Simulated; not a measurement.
**Optical response of V**

What colour and refractive index does V have at this level of theory?

Program: an electronic-structure code. Level of theory: DFT, r2SCAN, plane-wave PAW, default files, scalar-relativistic, independent-particle optical response without local fields. Results are calculated unless marked as measured.

## 1. The starting structure

Symmetry: Im-3m, No. 229, cubic system. The conventional cell has a = 3.029 Å, b = 3.029 Å, c = 3.029 Å, α = 90.00°, β = 90.00°, γ = 90.00°. Nearest to V lie 8 V at 2.62 Å.

## 2. Ground state and bands

First the ground state: is it a metal or has it a gap?

This step: DFT, r2SCAN, plane-wave PAW, default files, scalar-relativistic, ground state.

Input file input.yaml:

```yaml
crystal:
  lattice:
    - [-1.51435, 1.51435, 1.51435]
    - [1.51435, -1.51435, 1.51435]
    - [1.51435, 1.51435, -1.51435]
  atoms:
    - { symbol: V, position: [0.0, 0.0, 0.0] }
kpoints:
  mp_grid: { grid: [11, 11, 11] }
  band_path:
    path:
      - [[0.0, 0.0, 0.0], [0.5, -0.5, 0.5], [0.0, 0.0, 0.5], [0.0, 0.0, 0.0], [0.25, 0.25, 0.25], [0.5, -0.5, 0.5]]
      - [[0.25, 0.25, 0.25], [0.0, 0.0, 0.5]]
    npoints: 8
scf:
  occupations: { method: fermi_dirac, width: 0.05 }
  n_extra_bands: 6
hamiltonian:
  xc: r2scan
  pseudopotentials: { kind: paw }
output:
  forces: true
  stress: true
  populations: true
  write_bands: true
```

The run is started by

```bash
> dft run input.yaml --threads 4 --pin off --max-ram 8192MiB --backend cpu --events-out ev --progress --plain --runs-dir out
```

Numbers of over 12 decimals in the logs are rounded to 6 here.

The program printed:

```text
scf.n_extra_bands = 6 over 7 filled bands (N_el = 13.0): the run solves 13 bands
Engine: dft, x86_64-unknown-linux-gnu
Pseudopotentials: kind: paw
Pseudopotential: V, paw, valence charge 13, recommended cutoff 500 eV (meta_gga), V.paw
Functional definition: r2SCAN
  parameter k0 = 0.174
  parameter k1 = 0.065
  parameter a1 = 4.9479
  exchange = r2scan_x(k0 = k0, k1 = k1, a1 = a1)
  correlation = r2scan_c
Crystal: 1 atoms, lattice volume = 13.891 Å³
Basis set: ecut = 500 eV, 369 PW (Γ), exchange–correlation on 80×80×80 points (64 copies of the dense FFT grid, shifted against one another)
Bands: 13, of which v1, the nominal top of the filled ones, is band 7 counted from 1 (6 counted from 0)
Symmetry: 48 space group operations
Space group: Im-3m (ITA 229), of the structure as read, at distance tolerance 2.4e-5 Å
k-points: 56 of 1331
Non-local potential: V, projectors of the file, l = 0: 3, l = 1: 2, l = 2: 3, l = 3: 1
PAW form: soft (Blöchl's): semilocal exchange-correlation on the pseudo side does not see the compensation charge
PAW frozen core: V, regenerated for the run's functional (the file was generated under x = pbe(κ = 0.804, μ = 0.219515), c = pbe(β = 0.066725))
PAW one-centre angular grid: V, 590 points (default); XC on 160 Gauss nodes
Initial density: superposition of atomic densities (neutral atoms: chi_scale 0, normalization atom), corrected by the library's trained network
Initial wavefunctions: pseudopotential atomic-orbital guess
Functional: x = r2scan, c = r2scan; τ floored in thin density (d = 2e-4 eV/Å³)
SCF iter   1: F=—  HF=-2917.034638 eV  |F-HF|=—  |Δ(HF+E_count)|=         —  Δρ=1.88e-2  dr2=3.86e-2  dr2_τ=1.62e-2  ethr=1.77e-3  ⟨swp⟩=4.8  Hψ=3481  notcnv=0
preconditioner: auto → none  [metal: Δε(μ)=0.129 eV  Ē_g=10.702 eV  σ=0.050 eV  W_gap=0.45  n_scr=0 (ndim 8)  ℏωp=22.3 eV  f_vac=0.000  D(μ)=1.45/eV (n_scr^D=18)]
SCF iter   2: F=—  HF=-2917.056478 eV  |F-HF|=—  |Δ(HF+E_count)|=   2.18e-2  Δρ=8.59e-3  dr2=7.04e-3  dr2_τ=6.39e-4  ethr=2.97e-4  ⟨swp⟩=3.0  Hψ=1771  notcnv=0  defer=74
SCF iter   3: F=—  HF=-2917.054744 eV  |F-HF|=—  |Δ(HF+E_count)|=   1.73e-3  Δρ=2.44e-3  dr2=3.22e-4  dr2_τ=5.57e-5  ethr=5.41e-5  ⟨swp⟩=2.7  Hψ=1230  notcnv=0  defer=74
SCF iter   4: F=—  HF=-2917.055257 eV  |F-HF|=—  |Δ(HF+E_count)|=   5.13e-4  Δρ=3.86e-4  dr2=1.05e-5  dr2_τ=1.28e-6  ethr=2.47e-6  ⟨swp⟩=2.8  Hψ=1001  notcnv=0  defer=74
SCF iter   5: F=—  HF=-2917.055272 eV  |F-HF|=—  |Δ(HF+E_count)|=   1.56e-5  Δρ=8.97e-5  dr2=4.92e-7  dr2_τ=3.55e-8  ethr=8.11e-8  ⟨swp⟩=2.4  Hψ=895  notcnv=0  defer=74
SCF iter   6: F=-2917.055273 eV  HF=-2917.055273 eV  |F-HF|=2.93e-10  |Δ(HF+E_count)|=   8.20e-7  Δρ=9.05e-6  dr2=6.11e-9  dr2_τ=3.70e-10  ethr=7.69e-10  ⟨swp⟩=7.0  Hψ=3136  notcnv=0
SCF 1 converged in 6 iterations: F = -2917.055273 eV  dr2 = 6.11e-9
  greatest PAW one-centre occupation: 1.000 electrons in one spin orbital (limit 2), on the V atom at site 0 (counted from 0), in its partial waves of l = 1
NSCF: frozen V_eff on 50 k-points
SCF converged after 6 iterations
Free energy (F): -2917.055273 eV
Harris-Foulkes:  -2917.055273 eV  (|F-HF|=2.93e-10)
Internal energy: -2917.041915 eV  (E = F + TS)
E sigma→0 (E₀):  -2917.048594 eV
Entropy (-TS):   -0.013358 eV (-13.358 meV/atom)
Fermi energy:    15.861888 eV
--- Per-component energies (eV) ---
  E_band       = -167.870146
  E_kinetic    = 335.351864
  E_local      = -912.022283  (includes V_loc(G=0)·N_el)
  E_nonlocal   = -46.031553
  E_hartree    = 415.234127
  E_xc         = -126.392445
  E_vxc        = -183.986501  (∫ρ·V_xc dr)
  E_paw        = -1120.866229  (= ΣΔE_a)
  E_vpaw       = -203.968222  (= ΣTr[D̂ρ^β])
  E_aug_tail   = 0.000188  (compensation charges beyond the density's cutoff)
  E_vtau       = 12.320483  (kinetic-family band-sum trace: ∫τ·v_τ [+ j·A + Jᵃ·Aᵃ] dr)
  E_ewald      = -1462.049804
  E_core_change = -0.265781  (= ΣΔE_core)
  E_smearing   = -0.013358  (= −TS)
  E_closure    = 0.000000  (closes the sum)
  Σ components = -2917.055273   (vs F -2917.055273, Δ=0.00e0)
--- Forces (eV/Å), atoms counted from 1 ---
  atom   1  V     -0.00000000     0.00000000     0.00000000
  max |Σ_I F_I| component: 1.31e-31 eV/Å
--- Stress (GPa, compression-positive) ---
       -8.199415      -0.000000      -0.000000
       -0.000000      -8.199415      -0.000000
       -0.000000       0.000000      -8.199415
  P = ⅓ Tr σ = -8.1994 GPa (-81.994 kbar)
--- Band table (eV; the first three rows and the last of 56) ---
  k-point 0: bands = [... 3 lower, -22.6841, 8.8887, 16.3433, 16.3433, 16.3433, 18.4384, 18.4384, 36.9806, ... 2 higher]
  k-point 1: bands = [... 3 lower, -22.6846, 9.2258, 16.2029, 16.3047, 16.5769, 18.2867, 18.4479, 36.2491, ... 2 higher]
  k-point 2: bands = [... 3 lower, -22.6859, 10.1638, 15.8430, 16.1014, 17.2374, 18.0789, 18.4881, 34.2584, ... 2 higher]
  k-point 55: bands = [... 3 lower, -23.2491, 13.0003, 13.0046, 19.3437, 19.3437, 19.5220, 25.5119, 26.6753, ... 2 higher]
--- Löwdin populations: 1 site ---
  site symbol       q [e]
     0      V     12.8424
  spilling = 0.012124 (of n_electrons = 13.000000)
```

The job ended after 1.3 s (4 threads of Intel Xeon at 2.70GHz, shared host; peak memory 0.34 GiB).

This run has no spin polarisation, although V can carry a moment.

This step gave:

| Property | Result |
| --- | --- |
| free energy | -2917.0553 eV |
| Fermi energy | 15.86 eV |
| electrons | 13 |
| symmetry operations | 48 |
| pressure | -8.199 GPa |
| volume | 13.89 Å³ |
| gap on the path | 0 eV |

There are states at the Fermi level within the smearing, so the occupations stay smeared and the carriers get a Drude term. The cell is left with a pressure of -8.2 GPa, as it stands unrelaxed at this level.

Electronic bands along the path, in eV, zero at the Fermi level; # counts the bands kept:

| point | #1 | #2 | #3 | #4 | #5 | #6 |
| --- | --- | --- | --- | --- | --- | --- |
| Γ | -6.97 | 0.48 | 0.48 | 0.48 | 2.58 | 2.58 |
| halfway | -3.14 | -0.45 | 0.89 | 0.89 | 2.02 | 3.72 |
| H | -2.95 | -2.95 | 3.73 | 3.73 | 3.73 | 10.39 |
| halfway | -2.23 | -1.60 | 0.80 | 1.64 | 3.92 | 7.14 |
| N | -3.21 | -1.08 | 1.41 | 2.54 | 2.93 | 4.12 |
| halfway | -4.75 | -0.35 | 0.01 | 2.08 | 2.23 | 2.69 |
| Γ | -6.97 | 0.48 | 0.48 | 0.48 | 2.58 | 2.58 |
| halfway | -3.76 | -0.70 | -0.70 | 2.58 | 2.58 | 3.35 |
| P | -1.17 | -1.17 | -1.17 | 3.00 | 3.00 | 10.42 |
| halfway | -1.43 | -1.43 | -0.78 | 2.82 | 2.82 | 9.24 |
| H | -2.95 | -2.95 | 3.73 | 3.73 | 3.73 | 10.39 |
| jump to P | -1.17 | -1.17 | -1.17 | 3.00 | 3.00 | 10.42 |
| halfway | -2.28 | -1.27 | -0.04 | 2.75 | 2.96 | 6.53 |
| N | -3.21 | -1.08 | 1.41 | 2.54 | 2.93 | 4.12 |

The electronic bands as a text plot (rows in eV, shown from -7.0 to 8.0 only):

```
    7.7 |                                                    *
    7.1 |        **      *
    6.4 |                                    **
    5.8 |                 *                                   *
    5.2 |                                                      *
    4.6 |       *          *                *                   *
    3.9 |     **    ***********                           *
    3.3 |    *   ***  *     *  *           *          ****
    2.7 |****   *      *     *************************     ******
    2.1 | *   ** **     *  **   ****     **             *
    1.4 |  ***  *       ***  *    *     *                       *
    0.8 | ******         *  * *    *** *                       *
    0.2 |****             **   **********             **      *
   -0.4 |     **           *    **       ***                 *
   -1.0 |                 * ****            **********     ******
   -1.7 |       *        *                   **  *******    **
   -2.3 |       ***    ****                 *           *
   -2.9 |     **   *****   ***                           **   ***
   -3.5 |                     **           *
   -4.2 |    *                  *
   -4.8 |                        *       **
   -5.4 |                         *
   -6.0 |  **                      *    *
   -6.7 |**                         ****
         Γ           H       N        Γ         P        H|P    N
```

## 3. Spectrum

The spectrum is a sum over vertical transitions between filled and empty bands at the fixed density, so many empty bands are needed.

This step: DFT, r2SCAN, plane-wave PAW, default files, scalar-relativistic, independent-particle optical response without local fields.

input.yaml, the sections that differ from step 2:

```yaml
kpoints:
  mp_grid: { grid: [14, 14, 14] }
scf:
  occupations: { method: fermi_dirac, width: 0.05 }
output:
  optics:
    e_range: [0, 14]
    de: 0.05
    sigma: 0.1
    drude_damping: 0.05
    nscf_kmesh: { grid: [18, 18, 18] }
    bands: { spectra_wanted_up_to: 14 }
# crystal, hamiltonian: as in step 2
```

The program printed:

```text
[...]
Crystal: 1 atoms, lattice volume = 13.891 Å³
Basis set: ecut = 500 eV, 369 PW (Γ), exchange–correlation on 80×80×80 points (64 copies of the dense FFT grid, shifted against one another)
Bands: 11, of which v1, the nominal top of the filled ones, is band 7 counted from 1 (6 counted from 0)
Symmetry: 48 space group operations
[...]
k-points: 104 of 2744
[...]
SCF iter   1: F=—  HF=-2917.037249 eV  |F-HF|=—  |Δ(HF+E_count)|=         —  Δρ=1.82e-2  dr2=3.57e-2  dr2_τ=1.64e-2  ethr=1.77e-3  ⟨swp⟩=4.2  Hψ=5675  notcnv=0
[...]
SCF iter   8: F=-2917.058357 eV  HF=-2917.058357 eV  |F-HF|=0.00e0  |Δ(HF+E_count)|=  4.37e-11  Δρ=1.33e-7  dr2=1.59e-12  dr2_τ=8.07e-14  ethr=1.00e-12  ⟨swp⟩=1.4  Hψ=3497  notcnv=0
SCF 1 converged in 8 iterations: F = -2917.058357 eV  dr2 = 1.59e-12
[...]
NSCF: frozen V_eff on 195 k-points
output.optics: what the bands over the 15 summed would add to eps1, eps2 and the energy-loss function is held between a lower and an upper bound (9 Lanczos steps). eps1, eps2 and their loss function (loss_summed_bands) are given on every row as the summed bands alone make them. Along an axis, on a row where the two bounds hold the loss function to about 1 % of the greater of itself and 0.5 % of |1/eps|, its cell (loss_completed) is given, with the completed eps1 and eps2 that it is formed of (a cell that is left empty reads nan in the table and null in the record). The two bounds hold it so along every axis on all 280 rows up to 14.000 eV. [rest of the remark cut]
SCF converged after 8 iterations
Free energy (F): -2917.058357 eV
[...]
Internal energy: -2917.045308 eV  (E = F + TS)
E sigma→0 (E₀):  -2917.051833 eV
Entropy (-TS):   -0.013050 eV (-13.050 meV/atom)
Fermi energy:    15.886881 eV
[...]
--- Band table (eV; the first three rows and the last of 104) ---
  k-point 0: bands = [... 3 lower, -22.6638, 8.8889, 16.3532, 16.3532, 16.3532, 18.4596, 18.4596, 36.9809]
  k-point 1: bands = [... 3 lower, -22.6640, 9.0984, 16.2651, 16.3318, 16.4984, 18.3598, 18.4651, 36.5241]
  k-point 2: bands = [... 3 lower, -22.6649, 9.7001, 16.0254, 16.2257, 16.9188, 18.1664, 18.4868, 35.2491]
  k-point 103: bands = [... 3 lower, -23.2422, 12.9246, 12.9246, 19.6108, 19.6108, 19.6108, 26.2545, 26.2545]
```

Wall time 12 s (4 threads); peak memory 0.82 GiB.

Numbers from this step:

```
main peak of the optical conductivity above 1 eV, first axis : 3.512 eV
centre of weight of the strongest loss peak in the window    : 9.982 eV
Drude plasma energy, first axis                              : 7.767 eV
bands summed                                                 : 15
spectra valid up to                                          : 23.73 eV
program's estimate of the k-sum error in Im epsilon          : 0.33 %
electrons in the f-sum                                       : 7.696
```

Table of Im ε, any direction by photon energy; read off at these points:

photon energy (eV), Im ε, any direction and a bar:
```
    0.500         31 ##########################
    0.750         15 #############
    1.000         12 ##########
    1.250         10 ########
    1.500         12 ##########
    1.750         17 ##############
    2.000         21 ##################
    2.250         24 #####################
    2.500         21 #################
    2.750         21 #################
    3.000         26 ######################
    3.250         32 ###########################
    3.450         36 ##############################
    3.500         35 ##############################
    3.750         28 ########################
    4.000         22 ###################
    4.250         16 #############
    4.500         10 #########
    4.750          7 ######
    5.000          5 ####
    5.250          5 ####
    5.500          4 ###
    5.750          3 ##
    6.000          3 ##
    6.250          2 ##
    6.500          2 #
    6.750          6 #####
    6.850          9 #######
    7.000          7 ######
    7.250          5 ####
    7.500          3 ###
    7.750          3 ##
    8.000          2 ##
    8.250          2 #
    8.500          2 #
    8.750          1 #
    9.000          1 
    9.250          1 
    9.500          1 
    9.750          0 
   10.000          0 
   10.250          1 #
   10.500          2 #
   10.750          2 ##
   11.000          2 #
   11.250          2 #
   11.500          2 #
   11.750          2 #
   12.000          2 #
   12.250          2 #
   12.500          3 ##
   12.750          2 ##
   13.000          2 ##
   13.250          2 ##
   13.500          2 ##
   13.750          2 #
   14.000          2 #
```

Re ε, any direction against photon energy:

| photon energy (eV) | Re ε, any direction |
| --- | --- |
| 0.5 | -216 |
| 1.0 | -36.9 |
| 1.5 | -0.677 |
| 2.0 | 8.04 |
| 2.5 | 4.39 |
| 3.0 | 9.40 |
| 3.5 | -4.46 |
| 4.0 | -15.6 |
| 4.5 | -14.7 |
| 5.0 | -10.4 |
| 5.5 | -7.48 |
| 6.0 | -4.97 |
| 6.5 | -1.96 |
| 7.0 | -4.25 |
| 7.5 | -4.64 |
| 8.0 | -3.69 |
| 8.5 | -2.88 |
| 9.0 | -2.09 |
| 9.5 | -1.23 |
| 10.0 | 0.0227 |
| 10.5 | 0.744 |
| 11.0 | -0.155 |
| 11.5 | -0.0677 |
| 12.0 | 0.421 |
| 12.5 | 0.344 |
| 13.0 | -0.101 |
| 13.5 | -0.230 |
| 14.0 | -0.375 |

The loss function −Im 1/ε at q → 0, any direction has structure finer than the step of the table below, so its rows give means over 0.5 eV, whole bins alone (the curve runs from 0.3 to 14 eV). Peaks (eV: height): 6.60: 0.462, 10.00: 2.34.

Loss function −Im 1/ε at q → 0, any direction against energy loss; means over each step:

energy loss (eV), loss function −Im 1/ε at q → 0, any direction and a bar:
```
      1.0       0.01 
      1.5       0.06 #
      2.0       0.04 #
      2.5       0.04 #
      3.0       0.03 #
      3.5       0.03 
      4.0       0.03 
      4.5       0.03 
      5.0       0.04 #
      5.5       0.06 #
      6.0       0.09 ##
      6.5       0.24 ######
      7.0       0.10 ##
      7.5       0.10 ##
      8.0       0.12 ###
      8.5       0.14 ###
      9.0       0.19 ####
      9.5       0.36 ########
     10.0       1.28 ##############################
     10.5       0.46 ###########
     11.0       0.49 ###########
     11.5       0.59 ##############
     12.0       0.57 #############
     12.5       0.38 #########
     13.0       0.42 ##########
     13.5       0.45 ##########
```

Reflectivity at normal incidence, any direction against photon energy; read off at these points:

| photon energy (eV) | reflectivity at normal incidence, any direction (%) |
| --- | --- |
| 0.50 | 98.1 |
| 1.00 | 90.7 |
| 1.50 | 46.2 |
| 2.00 | 50.1 |
| 2.50 | 51.4 |
| 3.00 | 53.9 |
| 3.50 | 64.6 |
| 4.00 | 70.8 |
| 4.50 | 76.1 |
| 4.75 | 77.8 |
| 5.00 | 77.1 |
| 5.50 | 73.0 |
| 6.00 | 70.3 |
| 6.50 | 48.9 |
| 7.00 | 53.1 |
| 7.50 | 63.7 |
| 8.00 | 65.1 |
| 8.50 | 66.1 |
| 8.85 | 66.4 |
| 9.00 | 66.3 |
| 9.50 | 62.9 |
| 10.00 | 20.1 |
| 10.50 | 13.7 |
| 11.00 | 22.0 |
| 11.50 | 19.8 |
| 12.00 | 12.5 |
| 12.50 | 19.6 |
| 13.00 | 22.6 |
| 13.50 | 23.5 |
| 14.00 | 25.0 |

Values under 1 per cm are given as 1. Table of absorption coefficient, any direction by photon energy:

photon energy (eV), log10 absorption coefficient, any direction (1/cm) and a bar from the least value:
```
    0.500        5.9 #############
    1.000        5.8 #########
    1.500        5.6 
    2.000        5.7 #######
    2.500        5.9 ############
    3.000        6.0 #################
    3.500        6.2 ###########################
    4.000        6.3 ##############################
    4.500        6.3 ##############################
    5.000        6.2 ############################
    5.500        6.2 ###########################
    6.000        6.1 ########################
    6.500        6.0 ##################
    7.000        6.3 #############################
    7.500        6.2 ############################
    8.000        6.2 ###########################
    8.500        6.2 ##########################
    9.000        6.1 ########################
    9.500        6.0 ####################
   10.000        5.7 ###
   10.500        6.0 ################
   11.000        6.1 #####################
   11.500        6.0 ####################
   12.000        6.0 #################
   12.500        6.1 ########################
   13.000        6.2 #########################
   13.500        6.2 ##########################
   14.000        6.2 ##########################
```

At chosen wavelengths:

| wavelength (nm) | n | k | R (%) | 1/α |
| --- | --- | --- | --- | --- |
| 1064 | 1.13 | 4.724 | 83.1 | 18 nm |
| 800 | 2.66 | 2.382 | 44.2 | 27 nm |
| 532 | 3.73 | 3.131 | 53.6 | 14 nm |
| 450 | 3.91 | 2.664 | 49.9 | 13 nm |
| 365 | 4.22 | 4.152 | 62.1 | 7.0 nm |
| 308 | 2.38 | 4.621 | 71.0 | 5.3 nm |
| 193 | 0.62 | 1.736 | 55.9 | 8.8 nm |

In reflection the computed colour is light grey: x = 0.312, y = 0.335, luminous reflectivity 52 %.

## 4. Outcome

| Item | Value |
| --- | --- |
| gap on the path | 0 eV |
| main peak of the optical conductivity above 1 eV, first axis | 3.51 eV |
| Drude plasma energy, first axis | 7.77 eV |
| centre of weight of the strongest loss peak in the window, first axis | 9.98 eV |

What this shows: At this level (r2SCAN, independent particles) V is a metal with a Drude plasma energy of 7.8 eV; it reflects 54 % at 550 nm. Along x the bare Drude plasma energy is 7.8 eV; Re ε first rises through zero at 1.52 eV, far lower, because interband transitions screen the carriers. Im ε is 12 there, so the loss peak at that energy is weak. The strongest loss structure up to 14 eV has its centre of weight at 10.0 eV; a free-electron gas of the 7.7 electrons in the f-sum would put its plasmon at 27.6 eV. In reflection the computed colour is light grey: x = 0.312, y = 0.335, luminous reflectivity 52 %. In the base run ε includes the program's bounded estimate of what the bands above those summed add. The carriers' damping of 0.05 eV is typed, not computed; at 0.8 eV the carriers give 41 % of Im ε along the first axis; the rest comes from the sum over bands, which at low energy also holds close bands and the noise of the mesh. The run has no spin polarisation; magnetic order or correlation, untested here, could change the spectrum. The Fermi-Dirac width of 0.05 eV acts as an electron temperature of 580 K in the carriers' term.

[Logs are printed without paths, hosts, clocks, repeated set-up lines and the standing remarks that a program may print on its own settings, such as how far it seeks lower states.]

[Hosts, paths, dates, database ids (printed as entryN), source tags and the programs' standing remarks are cut or masked in the printed files.]
